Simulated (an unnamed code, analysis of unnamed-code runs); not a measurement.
**Li2ZnCl4 (Fd-3m):Se_Cl (−1), core-level shifts**

Aim: core-level binding energies of the atoms next to Se_Cl in Li2ZnCl4 (Fd-3m), against far atoms. Model: a cell of 56 host atoms with 1 Cl taken out and 1 Se put in, relaxed beforehand.

Main program and level: unnamed code; plane-wave PAW DFT, PBEsol; single point of a charged defect supercell with a full core hole on one atom; PAW set soft_1.

## Step 1: The starting structure

The cell holds 56 atoms: 16 Li, 8 Zn, 31 Cl and 1 Se. Cell: a = 10.232 Å, b = 10.232 Å, c = 10.232 Å, α = 90.0°, β = 90.0°, γ = 90.0°. It derives from Li2ZnCl4 (space group Fd-3m). Nearest the centre at fractional (0.378, 0.622, 0.622): Se26 at 0.12 Å, Zn22 at 2.14 Å, Li12 at 2.49 Å, Li1 at 2.50 Å, Li6 at 2.50 Å, Cl51 at 3.58 Å, Cl56 at 3.59 Å, Cl33 at 3.59 Å. The cell carries charge −1.

The cell's shortest repeat is 10.2 Å.

## Step 2: A core hole on one atom

The cell is charged (−1), so each hole is a run of its own, at one more unit of charge.

core.qm1.Zn_a/input.yaml reads:

```yaml
crystal:
  lattice:
    - [10.23227833, 0.0, 0.0]
    - [0.0, 10.23227833, 0.0]
    - [0.0, 0.0, 10.23227833]
  atoms:
    - { symbol: Li, position: [0.37191413711, 0.3775197457, 0.62690372382] }
    - { symbol: Li, position: [0.37356683347, 0.87504196486, 0.12113808459] }
    - { symbol: Li, position: [0.87393171864, 0.37534653839, 0.12494160285] }
    - { symbol: Li, position: [0.87771782399, 0.87496633122, 0.62526479008] }
    - { symbol: Li, position: [0.37355234621, 0.12163503545, 0.87450064345] }
    - { symbol: Li, position: [0.37203504327, 0.62755772366, 0.37702345343] }
    - { symbol: Li, position: [0.87396232135, 0.12546909671, 0.37482597769] }
    - { symbol: Li, position: [0.87772418367, 0.62583074391, 0.87452733555] }
    - { symbol: Li, position: [0.12432366731, 0.12166177613, 0.62534688251] }
    - { symbol: Li, position: [0.12436619831, 0.62580787318, 0.12121108302] }
    - { symbol: Li, position: [0.62405425442, 0.12544004084, 0.1249239972] }
    - { symbol: Li, position: [0.62181714419, 0.62738464169, 0.62702377256] }
    - { symbol: Li, position: [0.12615391067, 0.38378094322, 0.87279167615] }
    - { symbol: Li, position: [0.12611495274, 0.87329617401, 0.38327640652] }
    - { symbol: Li, position: [0.62332437962, 0.37598184619, 0.37550337404] }
    - { symbol: Li, position: [0.61571530996, 0.87333533672, 0.87278060937] }
    - { symbol: Zn_a, position: [-0.00019170234, -0.00041662202, -0.00092431729] }
    - { symbol: Zn, position: [0.00243578507, 0.50047599407, 0.4999467412] }
    - { symbol: Zn, position: [0.49893160048, -0.00303125173, 0.50000079799] }
    - { symbol: Zn, position: [0.49890137906, 0.50047966152, -0.00354835213] }
    - { symbol: Zn, position: [0.24918948893, 0.24788144005, 0.2473812453] }
    - { symbol: Zn, position: [0.25691276549, 0.74246059921, 0.74198842018] }
    - { symbol: Zn, position: [0.75150797518, 0.24790616461, 0.74970692526] }
    - { symbol: Zn, position: [0.75149441217, 0.75020989582, 0.24740045071] }
    - { symbol: Cl, position: [0.37844746428, 0.12041675656, 0.11986946755] }
    - { symbol: Se, position: [0.38427652774, 0.61505866086, 0.61455517685] }
    - { symbol: Cl, position: [0.87896790266, 0.12038816307, 0.62043706304] }
    - { symbol: Cl, position: [0.87898463339, 0.62094883537, 0.11990044331] }
    - { symbol: Cl, position: [0.37035346712, 0.36591800644, 0.87655658231] }
    - { symbol: Cl, position: [0.37034902716, 0.8771092705, 0.36541435568] }
    - { symbol: Cl, position: [0.87199121652, 0.37149733764, 0.37097652543] }
    - { symbol: Cl, position: [0.86888113802, 0.87313326026, 0.87262080674] }
    - { symbol: Cl, position: [0.37785277593, 0.37359710444, 0.37307212364] }
    - { symbol: Cl, position: [0.37413214584, 0.8831301524, 0.88262828049] }
    - { symbol: Cl, position: [0.8781538153, 0.37707372684, 0.87905988617] }
    - { symbol: Cl, position: [0.87816220769, 0.8795737327, 0.37654888339] }
    - { symbol: Cl, position: [0.37115928144, 0.12708699154, 0.62770255397] }
    - { symbol: Cl, position: [0.37117958539, 0.62821090575, 0.12659604627] }
    - { symbol: Cl, position: [0.87087382827, 0.12850800288, 0.12799252334] }
    - { symbol: Cl, position: [0.87230902836, 0.62819472702, 0.62769858846] }
    - { symbol: Cl, position: [0.12229136379, 0.36591116443, 0.62853965122] }
    - { symbol: Cl, position: [0.12627937937, 0.87315734587, 0.13001166685] }
    - { symbol: Cl, position: [0.62789996558, 0.37149520343, 0.12688089589] }
    - { symbol: Cl, position: [0.63348106449, 0.87704813201, 0.62851999186] }
    - { symbol: Cl, position: [0.12625876894, 0.13050986153, 0.87261262624] }
    - { symbol: Cl, position: [0.1223437173, 0.62903977568, 0.36539814408] }
    - { symbol: Cl, position: [0.62789777698, 0.1273973071, 0.37097935734] }
    - { symbol: Cl, position: [0.6334570657, 0.62905503938, 0.87656581052] }
    - { symbol: Cl, position: [0.11982042705, 0.37704826525, 0.12073970581] }
    - { symbol: Cl, position: [0.11623841284, 0.88313703149, 0.62481375907] }
    - { symbol: Cl, position: [0.6257975167, 0.37357501326, 0.62100664272] }
    - { symbol: Cl, position: [0.62231021946, 0.87955390176, 0.12077126091] }
    - { symbol: Cl, position: [0.11983325936, 0.12125606613, 0.37657045011] }
    - { symbol: Cl, position: [0.11624529828, 0.62534498237, 0.88270433985] }
    - { symbol: Cl, position: [0.62231794223, 0.12126475037, 0.87904812743] }
    - { symbol: Cl, position: [0.62582747039, 0.62150320553, 0.37309795583] }
basis:
  ecutwfc: 420
  xc_grid: 2
hamiltonian:
  xc: pbesol
  pseudopotentials:
    kind: paw
    core_hole: { Zn_a: "2p" }
    paw: { folder: soft_1 }
    xc_functional: pbe
kpoints:
  mp_grid: { grid: [1, 1, 1] }
magnetization:
  spin_polarized: true
  initial_magnetization: 0
  spin_locking: { lock_magnetization: hard }
scf:
  occupations: { method: fermi_dirac, width: 0.01 }
  max_iter: 100
output: {}
```

Started as:

```sh
$ dft run input.yaml --threads 4 --pin off --max-ram 7536MiB --backend cpu --events-out ev --progress --plain --runs-dir out
```

Numbers of over 12 decimals in the logs are rounded to 6 here.

Log:

```text
[... repeated set-up lines and file paths are left out, and long positions are rounded to six places ...]
Engine: dft, aarch64-unknown-linux-gnu
Pseudopotentials: kind: paw
Pseudopotential: Li, paw, valence charge 3, recommended cutoff 420 eV (normal), soft_1/Li.paw
Pseudopotential: Zn_a, paw, valence charge 13, recommended cutoff 420 eV (normal), soft_1/Zn.paw, 2p core hole on 1 atom (core spin parallel to the valence's): core energy change +1341.911691 eV an atom, in the total energy; scattering error 0.022 eV; [...]
Pseudopotential: Zn, paw, valence charge 12, recommended cutoff 420 eV (normal), soft_1/Zn.paw
Pseudopotential: Cl, paw, valence charge 7, recommended cutoff 420 eV (normal), soft_1/Cl.paw
Pseudopotential: Se, paw, valence charge 16, recommended cutoff 420 eV (normal), soft_1/Se.paw
Several datasets of one element share the cell: Zn_a, Zn
Functional definition: PBEsol
  exchange = pbesol_x
  correlation = pbesol_c
Crystal: 56 atoms, lattice volume = 1071.315 Å³
Basis set: ecut = 420 eV, 20863 PW (Γ), exchange–correlation on 144×144×144 points (8 copies of the dense FFT grid, shifted against one another)
Bands: 245, of which v1, the nominal top of the filled ones, is band 189 counted from 1 (188 counted from 0)
Symmetry: 1 space group operations
Space group: P1 (ITA 1), of the structure as read, at distance tolerance 1.0e-4 Å
k-points: 1
Non-local potential: Li, projectors of the file, l = 0: 3, l = 1: 2, l = 2: 1
Non-local potential: Zn_a, projectors of the file, l = 0: 2, l = 1: 2, l = 2: 3, l = 3: 1
Non-local potential: Zn, projectors of the file, l = 0: 2, l = 1: 2, l = 2: 3, l = 3: 1
Non-local potential: Cl, projectors of the file, l = 0: 2, l = 1: 2, l = 2: 1
Non-local potential: Se, projectors of the file, l = 0: 2, l = 1: 2, l = 2: 3, l = 3: 1
PAW form: soft (Blöchl's): semilocal exchange-correlation on the pseudo side does not see the compensation charge
PAW frozen core: Zn_a, regenerated for the run's functional, and the local potential with it (the file was generated under x = pbe(κ = 0.804, μ = 0.219515), c = pbe(β = 0.066725))
PAW frozen core: Zn, regenerated for the run's functional, and the local potential with it (the file was generated under x = pbe(κ = 0.804, μ = 0.219515), c = pbe(β = 0.066725))
PAW frozen core: Cl, regenerated for the run's functional, and the local potential with it (the file was generated under x = pbe(κ = 0.804, μ = 0.219515), c = pbe(β = 0.066725))
PAW frozen core: Se, regenerated for the run's functional, and the local potential with it (the file was generated under x = pbe(κ = 0.804, μ = 0.219515), c = pbe(β = 0.066725))
PAW one-centre angular grid: Li, 110 points (default); XC on 64 Gauss nodes
PAW one-centre angular grid: Zn_a, 590 points (default); XC on its mesh's 2673 points in the sphere
PAW one-centre angular grid: Zn, 590 points (default); XC on 64 Gauss nodes
PAW one-centre angular grid: Cl, 110 points (default); XC on 64 Gauss nodes
PAW one-centre angular grid: Se, 590 points (default); XC on 64 Gauss nodes
Initial density: superposition of atomic densities (chi_scale 0.1, normalization cell, long waves kept (reshape's long-wave potential 0.37 eV rms))
Initial wavefunctions: pseudopotential atomic-orbital guess
Functional: x = pbesol(κ = 0.804, μ = 0.123457), c = pbesol(β = 0.046)
SCF iter   1: F=—  HF=-66883.595656 eV  |F-HF|=—  |Δ(HF+E_count)|=         —  Δρ=4.12e-2 (↑4.12e-2 ↓4.12e-2)  dr2=6.05e1  dr2_m=1.17e-9  M=0.000 μB ∫|m|=0.000 μB  β_m=0.30  ethr=3.10e-3  ⟨swp⟩=7.0  Hψ=2328  notcnv=0  defer=88
preconditioner: auto → Resta (q_TF=auto, 2.293 Å⁻¹)  ε∞=3.4  [insulator: Δε(μ)=2.908 eV  Ē_g=13.260 eV  σ=0.010 eV  W_gap=1.00  n_scr=202 (ndim 8)  ℏωp=20.5 eV  f_vac=0.000  D(μ)=0.00/eV (n_scr^D=0)  ε∞_Penn≈3.4]
spin=Collinear: Resta preconditioning applied to the charge; magnetization (m = ρ↑ − ρ↓) channel mixes plain (no charge-response kernel on spin).
SCF iter   2: F=—  HF=-66868.044687 eV  |F-HF|=—  |Δ(HF+E_count)|=    1.56e1  Δρ=1.96e-2 (↑1.96e-2 ↓1.94e-2)  dr2=1.83e1  dr2_m=1.31e-3  M=0.000 μB ∫|m|=0.032 μB  β_m=0.43  ethr=3.10e-3  ⟨swp⟩=3.0  Hψ=924  notcnv=0  defer=100
SCF iter   3: F=—  HF=-66861.951866 eV  |F-HF|=—  |Δ(HF+E_count)|=    6.09e0  Δρ=5.02e-3 (↑5.02e-3 ↓4.94e-3)  dr2=2.12e0  dr2_m=2.22e-4  M=0.000 μB ∫|m|=0.037 μB  β_m=0.54  ethr=3.10e-3  ⟨swp⟩=3.0  Hψ=924  notcnv=0  defer=100
SCF iter   4: F=—  HF=-66861.502249 eV  |F-HF|=—  |Δ(HF+E_count)|=   4.50e-1  Δρ=2.50e-3 (↑2.49e-3 ↓2.50e-3)  dr2=2.97e-1  dr2_m=2.66e-5  M=0.000 μB ∫|m|=0.039 μB  β_m=0.77  ethr=5.60e-4  ⟨swp⟩=4.0  Hψ=922  notcnv=0  defer=100
SCF iter   5: F=—  HF=-66861.553737 eV  |F-HF|=—  |Δ(HF+E_count)|=   5.15e-2  Δρ=7.46e-4 (↑7.46e-4 ↓7.22e-4)  dr2=1.92e-2  dr2_m=2.09e-6  M=0.000 μB ∫|m|=0.041 μB  β_m=0.69  ethr=7.85e-5  ⟨swp⟩=3.0  Hψ=924  notcnv=0  defer=100
SCF iter   6: F=—  HF=-66861.543463 eV  |F-HF|=—  |Δ(HF+E_count)|=   1.03e-2  Δρ=2.54e-4 (↑2.39e-4 ↓2.54e-4)  dr2=2.73e-3  dr2_m=2.88e-6  M=0.000 μB ∫|m|=0.040 μB  β_m=0.71  ethr=5.07e-6  ⟨swp⟩=4.0  Hψ=774  notcnv=0  defer=100
SCF iter   7: F=—  HF=-66861.544664 eV  |F-HF|=—  |Δ(HF+E_count)|=   1.20e-3  Δρ=1.60e-4 (↑1.60e-4 ↓1.60e-4)  dr2=7.54e-4  dr2_m=4.29e-8  M=0.000 μB ∫|m|=0.040 μB  β_m=0.79  ethr=7.23e-7  ⟨swp⟩=2.0  Hψ=738  notcnv=0  defer=100
SCF iter   8: F=—  HF=-66861.545055 eV  |F-HF|=—  |Δ(HF+E_count)|=   3.91e-4  Δρ=9.34e-5 (↑9.31e-5 ↓9.34e-5)  dr2=2.28e-4  dr2_m=1.63e-8  M=0.000 μB ∫|m|=0.040 μB  β_m=0.69  ethr=2.00e-7  ⟨swp⟩=2.0  Hψ=744  notcnv=0  defer=100
SCF iter   9: F=—  HF=-66861.545006 eV  |F-HF|=—  |Δ(HF+E_count)|=   4.85e-5  Δρ=2.79e-5 (↑2.79e-5 ↓2.77e-5)  dr2=2.34e-5  dr2_m=1.33e-8  M=0.000 μB ∫|m|=0.040 μB  β_m=0.65  ethr=6.03e-8  ⟨swp⟩=2.0  Hψ=918  notcnv=0  defer=100
SCF iter  10: F=—  HF=-66861.545909 eV  |F-HF|=—  |Δ(HF+E_count)|=   9.03e-4  Δρ=8.13e-6 (↑7.97e-6 ↓8.13e-6)  dr2=2.57e-6  dr2_m=3.76e-9  M=0.000 μB ∫|m|=0.040 μB  β_m=0.73  ethr=6.18e-9  ⟨swp⟩=2.0  Hψ=744  notcnv=0  defer=100
SCF iter  11: F=—  HF=-66861.545911 eV  |F-HF|=—  |Δ(HF+E_count)|=   1.87e-6  Δρ=3.09e-6 (↑3.09e-6 ↓3.01e-6)  dr2=5.52e-7  dr2_m=1.56e-10  M=0.000 μB ∫|m|=0.040 μB  β_m=0.72  ethr=6.80e-10  ⟨swp⟩=2.0  Hψ=744  notcnv=0  defer=100
SCF iter  12: F=—  HF=-66861.545911 eV  |F-HF|=—  |Δ(HF+E_count)|=   2.72e-7  Δρ=2.55e-6 (↑2.55e-6 ↓2.55e-6)  dr2=1.82e-7  dr2_m=5.77e-13  M=0.000 μB ∫|m|=0.040 μB  β_m=0.63  ethr=1.46e-10  ⟨swp⟩=2.0  Hψ=744  notcnv=0  defer=100
SCF iter  13: F=-66861.545911 eV  HF=-66861.545911 eV  |F-HF|=7.58e-9  |Δ(HF+E_count)|=   3.64e-8  Δρ=8.49e-7 (↑8.45e-7 ↓8.49e-7)  dr2=2.19e-8  dr2_m=1.16e-11  M=0.000 μB ∫|m|=0.040 μB  ethr=2.65e-11  ⟨swp⟩=3.0  Hψ=1104  notcnv=0
SCF 1 converged in 13 iterations: F = -66861.545911 eV  dr2 = 2.19e-8
  greatest PAW one-centre occupation: 1.000 electrons in one spin orbital (limit 2), on the Se atom at site 25 (counted from 0), in its partial waves of l = 2
SCF converged after 13 iterations
Stability checked in part: among states of this total moment the steps that led to this state did not find it unstable. No probe was made; neither looks for a lower state of another moment (fixed_total_moment; see scf.lower_state_search)
Magnetization: 0.0000 μB (189.0000 up, 189.0000 down)
Absolute magnetization: 0.0692 μB (∫|ρ↑−ρ↓|, with the PAW one-centre terms)
Spin contamination: 0.0004 ħ² per cell (⟨S²⟩ above its minimum at these occupations)
Per-site moments (μB) at R_I (Å): [(-2.598406400588809e-7, 1.005317), (-1.1919466644819517e-5, 1.007287), (-1.3888262662736657e-5, 1.037079), [... 53 left out ...]
Free energy (F): -66861.545911 eV
Harris-Foulkes:  -66861.545911 eV  (|F-HF|=7.58e-9)
Internal energy: -66861.545911 eV  (E = F + TS)
E sigma→0 (E₀):  -66861.545911 eV
Fermi energy:    4.848147 (↑ 4.845558, ↓ 4.853816) eV
--- Per-component energies (eV) ---
  E_band       = -2565.620068
  E_kinetic    = 6271.603141
  E_local      = -31537.543182  (includes V_loc(G=0)·N_el)
  E_nonlocal   = 6886.393512
  E_hartree    = 11992.365818
  E_xc         = -4145.634312
  E_vxc        = -4286.078160  (∫ρ·V_xc dr)
  E_paw        = -37130.335333  (= ΣΔE_a)
  E_vpaw       = -3884.722176  (= ΣTr[D̂ρ^β])
  E_aug_tail   = 0.005044  (compensation charges beyond the density's cutoff)
  E_ewald      = -20549.333630
  E_core_change = 1350.933032  (= ΣΔE_core)
  E_smearing   = -0.000000  (= −TS)
  E_closure    = 0.000000  (closes the sum)
  Σ components = -66861.545911   (vs F -66861.545911, Δ=0.00e0)
```

The job ended after 30 s (4 threads of Arm Neoverse N1, shared host; peak memory 1.8 GiB).

Reading the cycles: dr2 is the Hartree energy of the density residual (eV), the measure of convergence; HF is the Harris–Foulkes estimate of the energy, which meets the free energy F at convergence.

## Step 3: The other atoms

The same input with the label on another atom. Differences of total energies between atoms of one element are shifts of the binding energy; the hole's own image term cancels, but its interaction with the images of the charged defect depends on where it sits, and is left in.

| atom | shell | distance (Å) | shift from the farthest atom (eV) | time |
| --- | --- | --- | --- | --- |
| Cl51 | 2p | 3.58 | -0.23 | 28 s |
| Cl48 | 2p | 3.69 | -0.11 | 28 s |
| Cl34 | 2p | 3.78 | -0.34 | 29 s |
| Cl39 | 2p | 8.74 | +0.00 | 28 s |
| Zn22 | 2p | 2.14 | -0.94 | 30 s |
| Zn17 | 2p | 6.70 | +0.00 | 30 s |

## Step 4: Outcome

```json
{
  "shift of Zn 2p on Zn22, 2.1 Å from the centre": "-0.94 eV",
  "shift of Cl 2p on Cl34, 3.8 Å from the centre": "-0.34 eV",
  "shift of Cl 2p on Cl51, 3.6 Å from the centre": "-0.23 eV",
  "shift of Cl 2p on Cl48, 3.7 Å from the centre": "-0.11 eV"
}
```

**Reading.** The largest shift is -0.94 eV, on Zn22: a lower binding energy, as for an atom that has gained charge or whose hole is screened by the defect's electrons. Total-energy differences hold the final-state screening. The far atom is only some ångströms off, so it stands for the bulk roughly; holes see their images. Keep in mind: sampling at the zone centre alone can move energies of charged and open-shell states by tenths of an eV or more in cells of this size; PBEsol makes the gap too small and tends to spread out bound carriers.

[Logs are printed without paths, hosts, clocks, repeated set-up lines and the standing remarks that a program may print on its own settings, such as how far it seeks lower states.]

[Hosts, paths, dates, database ids (printed as entryN), source tags and the programs' standing remarks are cut or masked in the printed files.]

[For some hosts the program warned that the k-mesh of the response run may be too coarse for force constants and the static dielectric constant; such warnings are not shown here.]
